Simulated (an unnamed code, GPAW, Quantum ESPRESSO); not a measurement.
# Monolayer T-TiI2: surface electronic structure

How far below the vacuum do the levels of monolayer T-TiI2 lie, and where along the normal do they sit? Spin–orbit coupling is left out of the bands unless a step names it.

Calculated with the unnamed code, Quantum ESPRESSO 7.5 and GPAW 26.7.0; DFT, LDA, plane-wave PAW, default files, scalar-relativistic, in the first sound run; inputs show where later runs differ.

This is a report of a sequence of runs, with most program output left out.

## 1. Starting point

It takes space group P-3m1 (No. 164, trigonal). The conventional cell has a = 3.860 Å, b = 3.860 Å, c = 7.617 Å, α = 90.00°, β = 90.00°, γ = 120.00°. Nearest to I lie 3 Ti at 2.84 Å. Nearest to Ti lie 6 I at 2.84 Å. Farther neighbours and most contacts between anions are not listed.

Coordinates:

```cif
data_structure
_symmetry_space_group_name_H-M 'P 1'
_symmetry_Int_Tables_number 1
_cell_length_a 3.8604
_cell_length_b 3.8604
_cell_length_c 7.6170
_cell_angle_alpha 90.000
_cell_angle_beta 90.000
_cell_angle_gamma 120.000
_cell_volume 98.31
loop_
_atom_site_label
_atom_site_type_symbol
_atom_site_fract_x
_atom_site_fract_y
_atom_site_fract_z
_atom_site_occupancy
I1 I 0.66667 0.33333 0.76851 1
I2 I 0.33333 0.66667 0.23149 1
Ti3 Ti 0.00000 0.00000 0.00000 1
```

## 2. The crystal that the slab is cut from

The crystal itself, as given and without relaxation, is the reference for what the surface changes.

The input, input.yaml:

```yaml
crystal:
  lattice:
    - [3.8604399049, 0.0, 0.0]
    - [-1.9302199525, 3.3432390274, 0.0]
    - [0.0, 0.0, 7.617038]
  atoms:
    - { symbol: I, position: [0.6666666667, 0.3333333333, 0.768512] }
    - { symbol: I, position: [0.3333333333, 0.6666666667, 0.231488] }
    - { symbol: Ti, position: [0.0, 0.0, 0.0] }
kpoints:
  mp_grid: { grid: [12, 12, 6] }
scf:
  occupations: { method: fermi_dirac, width: 0.05 }
  n_extra_bands: 12
hamiltonian:
  xc: lda
  pseudopotentials: { kind: paw }
output:
  forces: true
  stress: true
  efg: { contact_densities: true }
  dos:
    projected: true
    de: 0.05
    e_range: [-30, 12]
    nscf_kmesh: { grid: [18, 18, 8] }
```

On the command line:

```bash
$ dft run input.yaml --threads 4 --pin off --max-ram 12288MiB --backend cpu --events-out ev --progress --plain --runs-dir out
```

Wall time 9.7 s (4 threads of Intel Xeon Platinum 8488C (Sapphire Rapids), shared host); peak memory 0.74 GiB.

Numbers from this step:

```
free energy                                    : -17163.9146 eV
energy at zero smearing                        : -17163.9008 eV
smearing term TS                               : 0.02756 eV
Fermi energy                                   : 8.515 eV
symmetry operations                            : 12
pressure                                       : -3.998 GPa
zero of energy                                 : Fermi level
share of occupied states in no projected shell : 0.0122 of the occupied states in the window
DOS at the Fermi level                         : 3.209 states/eV/cell
```

Recipe: projected DOS times atomic cross section and asymmetry factor (linear light, 0° from the polarisation), occupied states only, Fermi edge at 300 K, a Lorentzian width of 0.1 eV growing by 0.03 eV per eV of binding energy, and a resolution of 0.15 eV. Curves are cut 10 eV under the photon energy, above any shell that the free atom's threshold puts out of reach, or at the lower edge of the window: 11.2 eV at 21.2 eV, 16.4 eV at 60 eV, 16.4 eV at 150 eV, 16.4 eV at 1486.7 eV and 16.4 eV at 9251.7 eV. Matrix elements of the solid and inelastic losses aren't modelled, nor non-dipole terms, which matter above 3 keV.

How the area divides among the shells (%):

| shell | 21.2 eV | 60 eV | 150 eV | 1486.7 eV | 9251.7 eV |
| --- | --- | --- | --- | --- | --- |
| I 5s | 0.0 | 8.5 | 19.9 | 33.1 | 51.4 |
| I 5p | 86.5 | 10.9 | 13.7 | 64.2 | 47.7 |
| Ti 3d | 13.3 | 79.7 | 64.9 | 1.5 | 0.0 |

At the Fermi level the DOS is 3.21 states/eV a cell, and on the broadened curves Ti 3d holds 87 % of the total there.

## 3. Relaxation

System of this step: TiI2. The cell holds 3 atoms: 2 I and 1 Ti. Cell: a = 3.860 Å, b = 3.860 Å, c = 18.527 Å, α = 90.0°, β = 90.0°, γ = 120.0°. It derives from TiI2. How the cell was made: sheets cut from a layered crystal; 1 sheet. Regions: L1, 1 atom (1 I); L2, 1 atom (1 Ti); L3, 1 atom (1 I). Vacuum lies along c.

The cut or typed positions aren't at rest, and spectra shift with geometry, so the relaxation comes first. A dispersion term is on. Its parameters are those fitted for PBE, a rough choice beside LDA, which binds strongly by itself.

The input, input.yaml:

```yaml
crystal:
  lattice:
    - [3.860439905, 0.0, 0.0]
    - [-1.930219952, 3.343239027, 0.0]
    - [0.0, 0.0, 18.5265057851]
  atoms:
    - { symbol: I, position: [0.333333333, 0.666666667, 0.595174606] }
    - { symbol: Ti, position: [0.0, 0.0, 0.5] }
    - { symbol: I, position: [0.666666667, 0.333333333, 0.404825394] }
kpoints:
  mp_grid: { grid: [12, 12, 1] }
scf:
  occupations: { method: fermi_dirac, width: 0.05 }
  n_extra_bands: 8
hamiltonian:
  xc: lda
  pseudopotentials: { kind: paw }
  dispersion: d3bj
output:
  forces: true
  write_potential: true
  volumetric_format: []
relax:
  f_tol: 0.03
  max_steps: 45
```

It took 7.7 s on 4 threads; peak memory 0.62 GiB; 28 s of CPU time.

Step by step:

| step | energy less that of the first step (eV) | largest force component (eV/Å) |
| --- | --- | --- |
| 1 | 0.0000 | 0.6505 |
| 2 | -0.0024 | 0.7390 |
| 3 | -0.0666 | 0.1218 |
| 4 | -0.0687 | 0.0076 |
| 5 | -0.0687 | 0.0073 |

The run keeps the 12 symmetry operations that it works with, so distortions that break them were not tested.

The atoms that moved most (Å):

```
atom     dx     dy      dz  length
  I1  0.000  0.000  -0.101   0.101
  I3  0.000  0.000   0.101   0.101
```

The relaxed structure:

```xyz
3
Lattice="3.8604 0.0000 0.0000 -1.9302 3.3432 0.0000 0.0000 0.0000 18.5265" Properties=species:S:1:pos:R:3
I     0.0000    2.2288   10.9255
Ti    0.0000    0.0000    9.2633
I     1.9302    1.1144    7.6010
```

Numbers from this step:

```
free energy               : -17164.8261 eV
energy at zero smearing   : -17164.8138 eV
smearing term TS          : 0.02460 eV
Fermi energy              : 1.342 eV
work function, upper face : 3.724 eV
work function, lower face : 3.724 eV
```

The relaxation ends 23 meV an atom lower, with a largest force component of 0.0073 eV/Å.

## 4. Layer-resolved bands, DOS and potential

The main run: bands along the zone's path, the projected DOS and the planar potential.

The input, input.yaml:

```yaml
crystal:
  lattice:
    - [3.8604399047, -3.0e-10, 0.0]
    - [-1.9302199521, 3.3432390274, 0.0]
    - [0.0, 0.0, 18.5265057851]
  atoms:
    - { symbol: I, position: [0.3333333333, 0.6666666667, 0.5897230529] }
    - { symbol: Ti, position: [0.0, 0.0, 0.5] }
    - { symbol: I, position: [0.6666666667, 0.3333333333, 0.4102769471] }
kpoints:
  mp_grid: { grid: [12, 12, 1] }
scf:
  occupations: { method: fermi_dirac, width: 0.05 }
  n_extra_bands: 8
hamiltonian:
  xc: lda
  pseudopotentials: { kind: paw }
output:
  forces: true
  write_potential: true
  volumetric_format: []
  efg: { contact_densities: true }
  dos:
    projected: true
    de: 0.05
    e_range: [-30, 12]
    method: { smearing: { sigma: 0.15, scheme: gaussian } }
  eigenstates:
    kpoints:
      - [0.33333333, 0.33333333, 0.0]
      - [0.31666667, 0.31666667, 0.0]
      - [0.3, 0.3, 0.0]
      - [0.28333333, 0.28333333, 0.0]
      - [0.26666667, 0.26666667, 0.0]
      - [0.25, 0.25, 0.0]
      # [... 40 more points ...]
      - [0.36666667, 0.26666667, 0.0]
      - [0.35, 0.3, 0.0]
    e_range: [-8.0, 4.0]
    unfold:
      supercell_matrix: [[1, 0, 0], [0, 1, 0], [0, 0, 1]]
      layers:
        axis: 3
        edges: [0.194371, 0.432708, 0.467614, 0.532386, 0.567292, 0.805629]
```

Run time: 5.7 s. Hardware: 4 threads; peak memory 0.7 GiB.

This step gave:

```yaml
free_energy: -17163.8878 eV
energy_at_zero_smearing: -17163.8755 eV
share_of_occupied_states_in_no_projected_shell: 0.0128 of the occupied states in the window
dos_at_the_fermi_level: 3.056 states/eV/cell
```

A(k,E), total over k along the path and E. Zero: Fermi level.

Values in eV⁻¹, 12 rows by 16 columns, each cell a mean:
```
2.04 1.54 1.53 1.96 2.02 2.02 1.92 1.98 1.92 1.97 2.04 1.55 1.30 1.49 1.68 2.06
2.76 2.30 1.85 1.69 1.55 0.96 0.54 0.69 1.58 2.18 2.10 2.00 1.95 2.02 2.23 2.70
0.75 1.25 1.75 1.96 2.12 2.63 2.95 2.84 2.09 1.21 0.64 0.40 0.36 0.73 1.17 0.80
0.12 0.13 0.16 0.19 0.23 0.28 0.35 0.32 0.29 0.46 0.83 0.99 1.01 0.66 0.18 0.12
0.07 0.08 0.09 0.11 0.16 0.33 0.92 0.55 0.21 0.15 0.14 0.14 0.14 0.11 0.08 0.07
0.09 0.10 0.13 0.25 0.87 1.73 1.59 1.85 1.30 0.72 0.28 0.19 0.17 0.13 0.10 0.09
0.27 0.38 1.01 2.07 2.50 2.40 2.29 2.19 2.62 2.30 2.27 1.65 1.41 0.78 0.31 0.27
2.25 2.65 2.45 1.73 1.60 1.43 1.20 1.39 1.37 1.41 1.24 2.23 2.89 3.50 3.03 2.27
1.67 1.78 1.54 1.74 1.05 0.29 0.16 0.20 0.68 1.46 1.40 0.87 0.45 0.52 1.46 1.69
2.70 2.01 1.95 1.38 1.07 0.86 0.66 0.75 0.99 1.24 1.81 1.30 1.10 1.14 1.47 2.64
0.30 0.37 0.21 0.13 0.16 0.34 0.53 0.44 0.22 0.14 0.27 0.98 1.16 1.14 0.89 0.33
0.08 0.07 0.06 0.05 0.05 0.05 0.06 0.05 0.05 0.05 0.06 0.10 0.15 0.13 0.09 0.08
```
Columns: k along the path (Å⁻¹) from 0 to 2.57; rows upwards: E (eV) from -7.7 to 1.71.

A(k,E), top over k along the path and E. Zero: Fermi level.

Ten even steps from '0' (0.01 eV⁻¹) to '9' (1.29 eV⁻¹), each cell a mean:
```
210001111233433221222211111112
011111122210001221100000000110
000000110000000001110000000000
111111111110001111000000000011
000011111112221110000000000000
000000000000000000110000010000
000000000000000000000000000000
000000000000000000000000000000
000000000001320000000000000000
000000000147775210000000000000
000000013442114343100000000000
000001355642124645543211100000
001246656546865565666655521100
555565444233233233223567898665
457752332210001223312333447654
434433332000000023333100001444
553234420000000002432100001255
765553222211001222244433334457
122210000122222100002322223321
000000000000000000000133321000
000000000000000000000000000000
000000000000000000000000000000
```
Columns: k along the path (Å⁻¹) from 0 to 2.57; rows upwards: E (eV) from -7.7 to 1.71.

A(k,E), middle over k along the path and E. Zero: Fermi level.

Values in eV⁻¹, 12 rows by 16 columns, each cell a mean:
```
1.30 0.95 0.93 1.14 1.16 1.12 1.05 1.09 1.09 1.13 1.19 0.94 0.81 0.91 1.03 1.31
2.00 1.68 1.32 1.13 0.95 0.55 0.29 0.38 0.95 1.43 1.53 1.58 1.60 1.64 1.72 1.97
0.52 0.84 1.14 1.25 1.31 1.60 1.79 1.72 1.28 0.73 0.39 0.25 0.23 0.44 0.74 0.55
0.07 0.08 0.09 0.11 0.12 0.14 0.17 0.15 0.15 0.26 0.45 0.52 0.53 0.35 0.10 0.07
0.03 0.04 0.04 0.04 0.05 0.06 0.08 0.07 0.05 0.05 0.05 0.06 0.06 0.05 0.04 0.03
0.03 0.03 0.03 0.04 0.10 0.15 0.11 0.14 0.13 0.09 0.05 0.04 0.04 0.03 0.03 0.03
0.06 0.07 0.15 0.25 0.31 0.38 0.50 0.42 0.36 0.30 0.30 0.22 0.17 0.11 0.06 0.06
0.47 0.45 0.34 0.25 0.25 0.33 0.26 0.31 0.27 0.20 0.21 0.41 0.57 0.62 0.53 0.47
0.17 0.25 0.29 0.30 0.23 0.07 0.04 0.05 0.15 0.27 0.25 0.19 0.09 0.10 0.20 0.17
0.35 0.27 0.31 0.33 0.32 0.27 0.21 0.23 0.30 0.33 0.33 0.17 0.12 0.13 0.18 0.34
0.04 0.05 0.04 0.03 0.05 0.11 0.17 0.14 0.07 0.04 0.05 0.14 0.15 0.15 0.11 0.04
0.01 0.01 0.01 0.01 0.01 0.01 0.02 0.02 0.01 0.01 0.01 0.02 0.02 0.02 0.01 0.01
```
Columns: k along the path (Å⁻¹) from 0 to 2.57; rows upwards: E (eV) from -7.7 to 1.71.

Peaks of A(k,E) at the labelled points: for each region the eleven nearest the zero at most, each over 6 % of that point's highest, and the highest may be left out; weight and spread sum the levels within three half widths or 0.3 eV, so near peaks share levels. Peaks of the spectral function, the first 40 of 51 rows:

| point | weight on | E (eV) | A (1/eV) | weight near the peak | rms spread of levels (eV) |
| --- | --- | --- | --- | --- | --- |
| K | total | -5.62 | 5.075 | 3 | 0.101 |
| K | total | -4.8 | 2.547 | 1 | 0 |
| K | total | -4.18 | 4.425 | 2 | 0 |
| K | total | 0.42 | 5.495 | 3 | 0.07 |
| K | total | 1.46 | 4.378 | 2 | 0 |
| K | top | -5.62 | 1.531 | 0.915 | 0.102 |
| K | top | -4.8 | 0.929 | 0.381 | 0 |
| K | top | -4.18 | 1.217 | 0.544 | 0 |
| K | top | 0.42 | 0.301 | 0.153 | 0.063 |
| K | top | 1.46 | 0.434 | 0.2 | 0 |
| K | middle | -5.6 | 0.715 | 0.391 | 0.091 |
| K | middle | -4.18 | 0.987 | 0.457 | 0 |
| K | middle | 0.42 | 4.015 | 2.185 | 0.069 |
| K | middle | 1.46 | 2.776 | 1.266 | 0 |
| Γ | total | -6.16 | 2.159 | 1 | 0 |
| Γ | total | -3.68 | 6.348 | 3 | 0.016 |
| Γ | total | -2.22 | 4.36 | 2 | 0 |
| Γ | total | -0.18 | 5.73 | 3 | 0.056 |
| Γ | total | 1.62 | 4.393 | 2 | 0 |
| Γ | top | -6.16 | 0.536 | 0.248 | 0 |
| Γ | top | -3.68 | 1.617 | 0.765 | 0.017 |
| Γ | top | -2.22 | 1.59 | 0.739 | 0 |
| Γ | top | -0.12 | 0.393 | 0.199 | 0.058 |
| Γ | top | 1.62 | 0.78 | 0.349 | 0 |
| Γ | middle | -6.16 | 0.688 | 0.32 | 0 |
| Γ | middle | -3.68 | 1.421 | 0.668 | 0.013 |
| Γ | middle | -0.18 | 3.599 | 1.851 | 0.052 |
| Γ | middle | 1.62 | 2.431 | 1.131 | 0 |
| M | total | -5.92 | 2.277 | 1 | 0 |
| M | total | -4.24 | 3.953 | 3 | 0.174 |
| M | total | -3.92 | 3.167 | 4 | 0.307 |
| M | total | -3.54 | 2.612 | 2 | 0.193 |
| M | total | -0.88 | 2.198 | 1 | 0 |
| M | total | 0.62 | 2.913 | 2 | 0.115 |
| M | total | 0.8 | 2.932 | 2 | 0.115 |
| M | total | 1.74 | 2.896 | 2 | 0.123 |
| M | top | -6.6 | 0.684 | 0.303 | 0 |
| M | top | -5.92 | 0.764 | 0.339 | 0 |
| M | top | -4.22 | 1.116 | 0.842 | 0.173 |
| M | top | -3.92 | 0.918 | 1.176 | 0.312 |

The DOS has structure finer than the step of the table below, so its rows give means over 1 eV, whole bins alone (the curve runs from -17.0 to 3.48 eV). Peaks (eV: height): total -14.2: 7.38, -5.7: 5.36, -3.8: 5.91, 0.6: 6.06; I 5p -5.7: 4.52, -3.8: 4.81, 1.5: 1.07; Ti 3d -3.8: 0.993, 0.6: 5.58, 1.3: 3.35; Ti 4s -14.9: 0.215, -5.7: 0.330, 0.7: 0.112, 3.1: 0.423; Ti 4p* 1.3: 0.320.

* holds the states left over by the projection beside any projected weight of its own. DOS against E, zero at the Fermi level; means over each step; values in states/eV/cell:

| E (eV) | total | I 5p | Ti 3d | Ti 4s | Ti 4p* | I 5s |
| --- | --- | --- | --- | --- | --- | --- |
| -16 | 2.7e-4 | 0 | 0 | 6.7e-5 | 0 | 2.0e-4 |
| -15 | 1.00 | 0.0106 | 0.00462 | 0.142 | 0.00227 | 0.844 |
| -14 | 3.00 | 0.0207 | 0.0875 | 0.0521 | 0.00738 | 2.82 |
| -13 | 0 | 0 | 0 | 0 | 0 | 0 |
| -12 | 0 | 0 | 0 | 0 | 0 | 0 |
| -11 | 0 | 0 | 0 | 0 | 0 | 0 |
| -10 | 0 | 0 | 0 | 0 | 0 | 0 |
| -9 | 0 | 0 | 0 | 0 | 0 | 0 |
| -8 | 0 | 0 | 0 | 0 | 0 | 0 |
| -7 | 0.153 | 0.113 | 0.0126 | 0.0250 | 8.9e-4 | 0.00132 |
| -6 | 2.98 | 2.42 | 0.181 | 0.266 | 0.0375 | 0.0717 |
| -5 | 2.27 | 1.94 | 0.260 | 0.0267 | 0.0362 | 0.0106 |
| -4 | 5.04 | 4.19 | 0.734 | 0.0276 | 0.0568 | 0.0309 |
| -3 | 1.45 | 1.32 | 0.0992 | 0.00504 | 0.0207 | 0.00515 |
| -2 | 0.115 | 0.109 | 0.00424 | 9.2e-5 | 0.00115 | 7.3e-5 |
| -1 | 0.640 | 0.0454 | 0.545 | 0.00483 | 0.0423 | 0.00209 |
| 0 | 3.35 | 0.272 | 2.94 | 0.0116 | 0.128 | 0.00306 |
| 1 | 4.10 | 0.521 | 3.35 | 0.0380 | 0.167 | 0.0296 |
| 2 | 1.91 | 0.415 | 1.32 | 0.0248 | 0.107 | 0.0407 |

This run's widths, added to any smearing of the DOS itself: Gaussian 0.1 eV, Lorentzian 0.2 eV plus 0.05 an eV of depth. Table of intensity by binding energy, zero at the Fermi level; values in % of the maximum within 13 eV:

```
binding energy (eV)  21.2 eV  100 eV  1486.7 eV  5414.7 eV  9251.7 eV
                 -1     1.56    1.98      0.889      0.830      0.861
                  0     34.0    60.0       7.45       4.27       4.14
                  1     12.0    19.4       3.85       2.89       2.89
                  2     6.06    3.01       6.00       6.02       6.06
                  3     29.7    10.3       31.4       31.6       31.6
                  4     99.1    43.9       99.3       99.3       99.4
                  5     48.1    18.2       50.5       50.8       50.9
                  6     47.8    14.5       55.3       56.4       57.2
                  7     7.02    2.48       8.17       8.39       8.60
                  8     2.08   0.851       2.71       2.92       3.14
                  9     1.08   0.545       1.79       2.07       2.36
                 10    0.677   0.470       1.67       2.08       2.52
                 11    0.468   0.534       2.10       2.79       3.52
                 12        -   0.848       3.63       5.02       6.51
                 13        -    2.25       10.1       14.2       18.7
                 14        -    12.9       58.5       83.3        110
                 15        -    6.58       32.1       45.4       59.7
                 16        -    1.47       6.97       9.84       12.9
                 17        -   0.594       2.72       3.81       4.98
```

Maxima picked by a test of local sharpness, so broad peaks and shoulders can be missing; peaks within 0.45 eV of a curve's cut are left out. Valence peaks, by row:

```csv
photon energy (eV),binding energy (eV),height (% of the maximum within 13 eV),main shell,its share (%)
21.2,5.7,59.19,I 5p,90.94
21.2,3.9,100,I 5p,82.29
21.2,0.2,56.14,Ti 3d,91.78
100,14.25,15.19,I 5s,78.95
100,5.7,17.58,Ti 3d,56.66
100,3.95,44.53,Ti 3d,76.48
100,0.2,100,Ti 3d,99.26
1487,14.25,70.05,I 5s,98.04
1487,5.75,67.93,I 5p,93.17
1487,3.9,100,I 5p,96.68
1487,0.25,11.65,Ti 3d,49.91
5415,14.25,99.73,I 5s,98.83
5415,5.75,69.23,I 5p,92.81
5415,3.9,100,I 5p,98.15
5415,0.25,6.313,I 5p,85.97
9252,14.25,131.4,I 5s,99.11
9252,5.75,70.12,I 5p,91.28
9252,3.95,100,I 5p,97.71
9252,0.25,6.093,I 5p,88.73
```

From the Fermi level. Planar mean, electrostatic potential against z:

```csv
z (Å),"planar mean, electrostatic potential (eV)"
0.0,3.72
0.5,3.72
1.0,3.72
1.5,3.72
2.0,3.72
2.5,3.72
3.0,3.72
3.5,3.72
4.0,3.72
4.5,3.72
5.0,3.70
5.5,3.60
6.0,3.17
6.5,1.31
7.0,-3.21
7.5,-3.49
8.0,-4.75
8.5,-5.17
9.0,-6.96
9.5,-7.07
10.0,-5.20
10.5,-4.81
11.0,-3.47
11.5,-3.33
12.0,1.12
12.5,3.13
13.0,3.59
13.5,3.69
14.0,3.72
14.5,3.72
15.0,3.72
15.5,3.72
16.0,3.72
16.5,3.72
17.0,3.72
17.5,3.72
18.0,3.72
```

Shapes are the site's partial DOS without matrix elements, which overweights lines from ligand s bands. Intensity, Ti L-alpha against emission energy less the core level's binding energy, zero at the Fermi level; read off at these points:

| emission energy less the core level's binding energy (eV) | intensity, Ti L-alpha (% of the unpolarised maximum) |
| --- | --- |
| -17.00 | 0.143 |
| -16.50 | 0.192 |
| -16.00 | 0.284 |
| -15.50 | 0.487 |
| -15.00 | 1.05 |
| -14.50 | 2.50 |
| -14.00 | 2.86 |
| -13.50 | 1.28 |
| -13.00 | 0.586 |
| -12.50 | 0.361 |
| -12.00 | 0.275 |
| -11.50 | 0.241 |
| -11.00 | 0.233 |
| -10.50 | 0.241 |
| -10.00 | 0.264 |
| -9.50 | 0.302 |
| -9.00 | 0.362 |
| -8.50 | 0.457 |
| -8.00 | 0.617 |
| -7.50 | 0.934 |
| -7.00 | 1.85 |
| -6.50 | 4.86 |
| -6.00 | 9.09 |
| -5.50 | 11.1 |
| -5.00 | 14.7 |
| -4.50 | 25.2 |
| -4.00 | 36.2 |
| -3.92 | 36.4 |
| -3.50 | 22.0 |
| -3.00 | 8.27 |
| -2.50 | 4.34 |
| -2.00 | 2.93 |
| -1.50 | 4.68 |
| -1.00 | 24.3 |
| -0.50 | 82.5 |
| -0.22 | 98.6 |
| 0.00 | 64.9 |
| 0.50 | 6.92 |
| 1.00 | 2.37 |

Recipe: projected DOS times atomic cross section and asymmetry factor (unpolarised light, 60° from the beam), occupied states only, Fermi edge at 77 K, a Lorentzian width of 0.2 eV growing by 0.05 eV per eV of binding energy, and a resolution of 0.1 eV. Each atom is damped by exp[−depth/(λ cos θ)], θ = 0° from the normal, λ from the universal curve. Curves are cut 10 eV under the photon energy, above any shell that the free atom's threshold puts out of reach, or at the lower edge of the window: 11.2 eV at 21.2 eV, 17.1 eV at 100 eV, 17.1 eV at 1486.7 eV, 17.1 eV at 5414.7 eV and 17.1 eV at 9251.7 eV. A star in tables and legends marks shells that hold the states left over by the projection (1.3 % of the filled ones), a stand-in for orbitals that the files don't project on. Matrix elements of the solid and inelastic losses aren't modelled, nor non-dipole terms, which matter above 3 keV.

How the area divides among the shells (%):

| shell | 21.2 eV | 100 eV | 1486.7 eV | 5414.7 eV | 9251.7 eV |
| --- | --- | --- | --- | --- | --- |
| I 5s | 0.0 | 10.5 | 31.0 | 39.7 | 46.6 |
| I 5p | 73.8 | 13.3 | 65.5 | 59.3 | 52.5 |
| Ti 3d | 26.0 | 75.3 | 2.3 | 0.2 | 0.1 |

Regions along c: top from 10.5 to 14.9 Å, middle from 8.7 to 9.9 Å.

States with weight above 0.08 nearest the zero at K of the zone, within the window kept, -6.6 to 1.8 eV (levels that the program groups as degenerate share a row):

| E (eV) | weight, total | weight, top | weight, middle |
| --- | --- | --- | --- |
| -5.81 | 1.00 | 0.32 | 0.09 |
| -5.60 | 2.00 | 0.60 | 0.30 |
| -4.79 | 1.00 | 0.38 | 0.04 |
| -4.17 | 2.00 | 0.54 | 0.46 |
| 0.29 | 1.00 | 0.04 | 0.69 |
| 0.44 | 2.00 | 0.12 | 1.49 |
| 1.45 | 2.00 | 0.20 | 1.27 |

States with weight above 0.08 nearest the zero at Γ of the zone, within the window kept, -6.6 to 1.8 eV (levels that the program groups as degenerate share a row):

```csv
E (eV),"weight, total","weight, top","weight, middle"
-6.16,1.00,0.25,0.32
-3.71,1.00,0.30,0.11
-3.68,2.00,0.46,0.56
-2.22,2.00,0.74,0.08
-0.20,2.00,0.08,1.39
-0.08,1.00,0.12,0.47
1.61,2.00,0.35,1.13
```

States with weight above 0.08 nearest the zero at M of the zone, within the window kept, -6.6 to 1.8 eV (levels that the program groups as degenerate share a row):

```csv
E (eV),"weight, total","weight, top","weight, middle"
-6.61,1.00,0.30,0.13
-5.92,1.00,0.34,0.10
-4.33,1.00,0.26,0.26
-4.19,1.00,0.30,0.19
-3.91,1.00,0.29,0.15
-3.53,1.00,0.33,0.09
-0.87,1.00,0.11,0.52
0.59,1.00,0.01,0.89
0.82,1.00,0.01,0.80
1.72,1.00,0.14,0.57
```

The largest force component on a free atom is 0.094 eV/Å. The relaxation held a dispersion term that this run leaves out, so the two needn't agree; the term doesn't enter the levels. At the Fermi level the DOS is 3.06 states/eV a cell, and on the broadened curves Ti 3d holds 87 % of the total there.

[end of part 1 of 3]

[Logs are printed without paths, hosts, clocks, repeated set-up lines and the standing remarks that a program may print on its own settings, such as how far it seeks lower states.]

[Hosts, paths, dates, database ids (printed as entryN), source tags and the programs' standing remarks are cut or masked in the printed files.]

[Maps of the electrostatic potential energy from the unnamed code leave out the sawtooth potential of an applied field or a dipole correction, so their vacuum need not be flat; work functions include it.]
